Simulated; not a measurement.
## Quasiparticle gap of SiC (P6_3mc)

How far does one-shot GW move the PBE gap of SiC (P6_3mc)?

Calculated with an electronic-structure code; PBE, then G0W0 on it, plane waves, PAW.

**Experimental background.**

- Gap 3.26 eV: band gap of pure 4H-SiC, stated as experimental; bulk crystal (pure 4H-SiC, measurement details not given) (quoted in “IBIL Measurement and Optical Simulation of the DI Center in 4H-SiC”, 2023, pmc:10096426).

- Gap 3.285 eV: band gap at low temperature, quoted from earlier experiments; bulk crystal (quoted in “Excitation properties of the divacancy in 4H-SiC”, 2018, arxiv:1804.01167).

- Gap 3.2 eV: experimental band gap quoted from earlier work; bulk crystal (quoted in “Local vibrational modes of Si vacancy spin qubits in SiC”, 2020, arxiv:2002.00067).

## 1. Set-up

The structure is hexagonal, space group P6_3mc (No. 186). Conventional cell: a = 3.076 Å, b = 3.076 Å, c = 10.071 Å, α = 90.00°, β = 90.00°, γ = 120.00°. Nearest to Si lie 4 C at 1.88 to 1.89 Å. Nearest to C lie 4 Si at 1.88 to 1.89 Å. Nearest to C lie 4 Si at 1.88 to 1.89 Å. Farther neighbours are not listed.

The cell and positions are those that the Materials Project relaxed with its own functionals (PBE, PBE+U or r2SCAN), kept fixed. The default PAW set here is soft_2. Its files were made with PBE.

## 2. The PBE band structure

Levels along a band path and on the mesh show where this functional puts the band edges.

This step: DFT, PBE, plane waves, PAW.

Contents of input.yaml:

```yaml
crystal:
  lattice:
    - [3.0756941497, 0.0, 0.0]
    - [-1.5378470748, 2.6636292679, 0.0]
    - [0.0, 0.0, 10.07064648]
  atoms:
    - { symbol: Si, position: [0.66666667, 0.33333333, 0.93784198] }
    - { symbol: Si, position: [0.33333333, 0.66666667, 0.43784198] }
    - { symbol: Si, position: [0.0, 0.0, 0.68789438] }
    - { symbol: Si, position: [0.0, 0.0, 0.18789438] }
    - { symbol: C, position: [0.66666667, 0.33333333, 0.74980259] }
    - { symbol: C, position: [0.33333333, 0.66666667, 0.24980259] }
    - { symbol: C, position: [0.0, 0.0, 0.50046005] }
    - { symbol: C, position: [0.0, 0.0, 0.00046005] }
kpoints:
  mp_grid: { grid: [12, 12, 2] }
  band_path:
    path:
      - [[0.0, 0.0, 0.0], [0.5, 0.0, 0.0], [0.33333333, 0.33333333, 0.0], [0.0, 0.0, 0.0], [0.0, 0.0, 0.5], [0.5, 0.0, 0.5], [0.33333333, 0.33333333, 0.5], [0.0, 0.0, 0.5]]
      - [[0.5, 0.0, 0.5], [0.5, 0.0, 0.0]]
      - [[0.33333333, 0.33333333, 0.5], [0.33333333, 0.33333333, 0.0]]
    npoints: 10
hamiltonian:
  xc: pbe
scf:
  occupations: { method: fermi_dirac, width: 0.02 }
  n_extra_bands: 6
output:
  eigenvalues: true
  write_density: true
  write_potential: true
  elf: true
  volumetric_format: npy
```

The run is started by

```console
$ dft run input.yaml --threads 3 --pin off --max-ram 92160MiB --backend cuda --events-out ev --progress --plain --runs-dir out --devices 1 --max-vram 13GiB
```

Numbers of over 12 decimals in the logs are rounded to 6 here.

What it wrote:

```text
scf.n_extra_bands = 6 over 16 filled bands (N_el = 32.0): the run solves 22 bands
GPUs: using 1 of 1 available (devices: 1).
Engine: dft, x86_64-unknown-linux-gnu
Pseudopotentials: kind: paw
Pseudopotential: Si, paw, valence charge 4, recommended cutoff 420 eV (normal), Si.paw
Pseudopotential: C, paw, valence charge 4, recommended cutoff 420 eV (normal), C.paw
Functional definition: PBE
  parameter kappa = 0.804
  parameter beta = 0.066725
  exchange = pbe_x(kappa = kappa, mu = beta*pi^2/3)
  correlation = pbe_c(beta = beta)
device memory: the entry about to start is reckoned to put 2.0 GiB on a device that reports 53.4 GiB free (of which the cap on the GPU budget leaves the run 13.0 GiB)
GPU FFT provider: cuFFT
GPU libraries: cuBLAS 13.8.2, cuFFT 12.4.0, cuSOLVER 12.3.4
Crystal: 8 atoms, lattice volume = 82.504 Å³
Basis set: ecut = 420 eV, 1605 PW (Γ)
Bands: 22, of which v1, the nominal top of the filled ones, is band 16 counted from 1 (15 counted from 0)
Symmetry: 12 space group operations
Space group: P63mc (ITA 186), of the structure as read, at distance tolerance 4.4e-5 Å
k-points: 38 of 288
Non-local potential: Si, projectors of the file, l = 0: 2, l = 1: 2, l = 2: 2
Non-local potential: C, projectors of the file, l = 0: 2, l = 1: 2, l = 2: 1
PAW form: soft (Blöchl's): semilocal exchange-correlation on the pseudo side does not see the compensation charge
PAW one-centre angular grid: Si, 110 points (default); XC on 64 Gauss nodes
PAW one-centre angular grid: C, 110 points (default); XC on 64 Gauss nodes
Initial density: superposition of atomic densities (neutral atoms: chi_scale 0, normalization atom), corrected by the library's trained network
Initial wavefunctions: pseudopotential atomic-orbital guess
GPU buffer pool allocated for 41472 grid points (all kernels)
GPU transforms: local potential and band sums: pruned to the plane-wave sphere, on 24×24×72
Functional: x = pbe(κ = 0.804, μ = 0.219515), c = pbe(β = 0.066725)
SCF iter   1: F=—  HF=-3548.628148 eV  |F-HF|=—  |Δ(HF+E_count)|=         —  Δρ=2.65e-3  dr2=6.17e-3  ethr=1.77e-3  ⟨swp⟩=6.8  Hψ=4829  notcnv=0
preconditioner: auto → none  [insulator: Δε(μ)=2.199 eV  Ē_g=11.353 eV  σ=0.020 eV  W_gap=1.00  n_scr=6 (ndim 8)  ℏωp=23.1 eV  f_vac=0.000  D(μ)=0.00/eV (n_scr^D=0)  ε∞_Penn≈5.1]
SCF iter   2: F=—  HF=-3548.627801 eV  |F-HF|=—  |Δ(HF+E_count)|=   3.47e-4  Δρ=7.59e-4  dr2=2.15e-4  ethr=1.93e-5  ⟨swp⟩=2.3  Hψ=1848  notcnv=0  defer=74
SCF iter   3: F=—  HF=-3548.628000 eV  |F-HF|=—  |Δ(HF+E_count)|=   1.99e-4  Δρ=3.19e-4  dr2=3.48e-5  ethr=6.72e-7  ⟨swp⟩=2.3  Hψ=1386  notcnv=0  defer=74
SCF iter   4: F=—  HF=-3548.628035 eV  |F-HF|=—  |Δ(HF+E_count)|=   3.43e-5  Δρ=5.17e-5  dr2=4.84e-6  ethr=1.09e-7  ⟨swp⟩=2.0  Hψ=1339  notcnv=0  defer=74
SCF iter   5: F=—  HF=-3548.628034 eV  |F-HF|=—  |Δ(HF+E_count)|=   1.76e-7  Δρ=1.73e-5  dr2=2.09e-7  ethr=1.51e-8  ⟨swp⟩=2.0  Hψ=1200  notcnv=0  defer=74
SCF iter   6: F=-3548.628035 eV  HF=-3548.628035 eV  |F-HF|=1.28e-8  |Δ(HF+E_count)|=   2.46e-7  Δρ=3.82e-6  dr2=6.95e-9  ethr=3.13e-10  ⟨swp⟩=6.6  Hψ=2686  notcnv=0
SCF 1 converged in 6 iterations: F = -3548.628035 eV  dr2 = 6.95e-9
  greatest PAW one-centre occupation: 0.646 electrons in one spin orbital (limit 2), on the C atom at site 5 (counted from 0), in its partial waves of l = 0
device memory: the entry about to start is reckoned to put 2.5 GiB on a device that reports 54.0 GiB free (of which the cap on the GPU budget leaves the run 13.0 GiB)
NSCF: frozen V_eff on 93 k-points, pencils in batches of 32, up to order 100
SCF converged after 6 iterations
Free energy (F): -3548.628035 eV
Harris-Foulkes:  -3548.628035 eV  (|F-HF|=1.28e-8)
Internal energy: -3548.628035 eV  (E = F + TS)
E sigma→0 (E₀):  -3548.628035 eV
Fermi energy:    10.699498 eV
--- Per-component energies (eV) ---
  E_band       = 115.780014
  E_kinetic    = 543.613824
  E_local      = -418.471860  (includes V_loc(G=0)·N_el)
  E_nonlocal   = 207.505371
  E_hartree    = 128.941452
  E_xc         = -422.294687
  E_vxc        = -437.851716  (∫ρ·V_xc dr)
  E_paw        = -2448.400881  (= ΣΔE_a)
  E_vpaw       = -36.898267  (= ΣTr[D̂ρ^β])
  E_aug_tail   = 0.000057  (compensation charges beyond the density's cutoff)
  E_ewald      = -1139.521310
  E_smearing   = -0.000000  (= −TS)
  E_closure    = -0.000000  (closes the sum)
  Σ components = -3548.628035   (vs F -3548.628035, Δ=0.00e0)
--- Band table (eV; the first three rows and the last of 38) ---
  k-point 0: bands = [... 12 lower, 9.0041, 9.5352, 9.5877, 9.5877, 14.6981, 15.2769, 15.8900, 15.9221, ... 2 higher]
  k-point 1: bands = [... 12 lower, 9.3814, 9.3814, 9.3814, 9.3814, 14.9067, 14.9067, 16.3646, 16.3646, ... 2 higher]
  k-point 2: bands = [... 12 lower, 8.8310, 9.1336, 9.4546, 9.5369, 15.0353, 15.5795, 15.8104, 16.1043, ... 2 higher]
  k-point 37: bands = [... 12 lower, 6.8335, 6.8335, 7.1356, 7.1356, 12.8305, 12.8305, 16.2777, 16.2777, ... 2 higher]
```

Wall time 8.6 s (1 × NVIDIA H100 80GB HBM3 (shared by 6 runs) with 3 threads of AMD EPYC 7R13 (Zen 3), shared host); peak memory 0.91 GiB; 7.4 s of CPU time.

In the SCF lines HF is the Harris–Foulkes energy and dr2 the Hartree energy of the density residual, in eV; the loop may stop once dr2 is under the threshold and the program's other checks hold. Hψ counts applications of the Hamiltonian.

Numbers from this step:

```
filled bands         : 16
gap                  : 2.227 eV
valence top at       : Γ
conduction bottom at : M
least direct gap     : 3.350 eV
```

Over mesh and path the gap is 2.227 eV, from k = Γ to k = (0.500, 0.000, 0.000). The least direct gap found is 3.350 eV, at k = (0.500, 0.000, 0.000).

Electronic bands along the path, in eV, zero at the top of the highest nominally filled band:

```tsv
point	band 13	band 14	band 15	band 16	band 17	band 18	band 19	band 20
Γ	-0.58	-0.05	0.00	0.00	5.11	5.69	6.30	6.33
halfway	-1.67	-1.63	-0.83	-0.55	3.79	4.30	5.08	6.13
M	-2.36	-2.22	-1.58	-1.12	2.23	2.36	4.23	4.76
halfway	-3.20	-2.57	-1.92	-1.85	3.15	3.99	4.73	6.09
K	-4.00	-2.87	-2.87	-1.67	3.98	3.98	5.19	5.60
halfway	-2.50	-2.08	-1.56	-0.93	4.70	4.93	5.29	6.34
Γ	-0.58	-0.05	0.00	0.00	5.11	5.69	6.30	6.33
halfway	-0.41	-0.41	-0.06	-0.06	5.16	5.54	6.52	6.57
A	-0.21	-0.21	-0.21	-0.21	5.32	5.32	6.78	6.78
halfway	-1.27	-1.27	-0.92	-0.92	3.96	3.96	5.57	5.57
L	-2.50	-2.50	-1.55	-1.55	2.64	2.64	4.22	4.22
halfway	-3.23	-3.23	-2.04	-2.04	3.53	3.53	5.50	5.50
H	-2.75	-2.75	-2.45	-2.45	3.24	3.24	6.69	6.69
halfway	-2.15	-2.15	-1.04	-1.04	4.95	4.95	5.53	5.53
A	-0.21	-0.21	-0.21	-0.21	5.32	5.32	6.78	6.78
jump to L	-2.50	-2.50	-1.55	-1.55	2.64	2.64	4.22	4.22
halfway	-2.49	-1.96	-1.89	-1.24	2.46	2.47	4.03	4.79
M	-2.36	-2.22	-1.58	-1.12	2.23	2.36	4.23	4.76
jump to H	-2.75	-2.75	-2.45	-2.45	3.24	3.24	6.69	6.69
halfway	-3.58	-2.64	-2.64	-1.99	3.55	3.55	5.62	6.19
K	-4.00	-2.87	-2.87	-1.67	3.98	3.98	5.19	5.60
```

Valence density in the ac plane at fractional y = 0.000, with atoms of Si and C within 0.2 Å of it. It is the smooth field of the valence electrons, not physical close to the nuclei.

Ten even steps from '_' (0.1 e/Å³) to '@' (1.8 e/Å³), each cell a mean:
```
@@%%%%**==::::......::::==**%%%%
==----::::..............::::----
________________________________
________________________________
__________..............________
__........::::::::::::::........
____..::::::::::::::::::::::..__
______......................____
..........______________........
====--::..______________..::--==
%%##**==::..__________..::==**##
@@@@%%**==::....__....::==**%%@@
%%%%##**==::::......::::==**##%%
====--::::..............::::--==
________________________________
________________________________
__________..............________
__........::::::::::::::........
____..::::::::::::::::::::::..__
______......................____
..........______________........
====--::..______________..::--==
%%##**--::..__________..::--**##
@@@@%%**==::....__....::==**%%@@
```
Columns run along a (3.1 Å), rows up along c (10.1 Å). Atoms in or near the plane, at fractional coordinates: Si at (0.00, 0.69), Si at (0.00, 0.19), C at (0.00, 0.50), C at (0.00, 0.00).

Electrostatic potential energy in the ac plane at fractional y = 0.000, with atoms of Si and C within 0.2 Å of it. With pseudopotentials it is smooth inside the atoms' cores, unlike the true potential.

Ten even steps from '0' (-56 eV) to '9' (12 eV), each cell a mean:
```
1147898888898741
8889998878899988
9999999888999999
9999999999999999
9999999999999999
5678999999999876
0124789999987421
0013689999986310
3346899999998643
7889999999999988
4578999999999875
0026899999998620
1247898888898742
7889998878899988
9999999888999999
9999999999999999
9999999999999999
5678999999998876
0124789999987421
0013689999986310
3346899999998643
7789999999999987
4578999999999875
0026899999998620
```
Columns run along a (3.1 Å; values clipped at the 3rd and 97th percentile), rows up along c (10.1 Å). Atoms in or near the plane, at fractional coordinates: Si at (0.00, 0.69), Si at (0.00, 0.19), C at (0.00, 0.50), C at (0.00, 0.00).

[end of part 1 of 2]

[Paths, hosts, dates, memory and timing lines, banners, echoed tables and standing remarks are left out of the program output.]

[Logs are printed without paths, hosts, clocks, repeated set-up lines and the standing remarks that a program may print on its own settings, such as how far it seeks lower states.]

[Runs of the session that timed out or met a known fault of the program may be left out.]

[Cells called generated may have been cut or substituted from an entry of the Crystallography Open Database or the Materials Project.]

[Hosts, paths, dates, database ids (printed as entryN), source tags and the programs' standing remarks are cut or masked in the printed files.]

[Where an RPA ε∞ is given, it is that of the G0W0 mesh and is not shown converged in it. Names of k-points follow the symmetry that the program found, which can be lower than the space group named. Band edges on a path are those of the sampled points; other points can move an edge, and change direct to indirect where valleys lie close.]

[Hybrid gaps are those of their k-mesh and are not shown converged in it.]
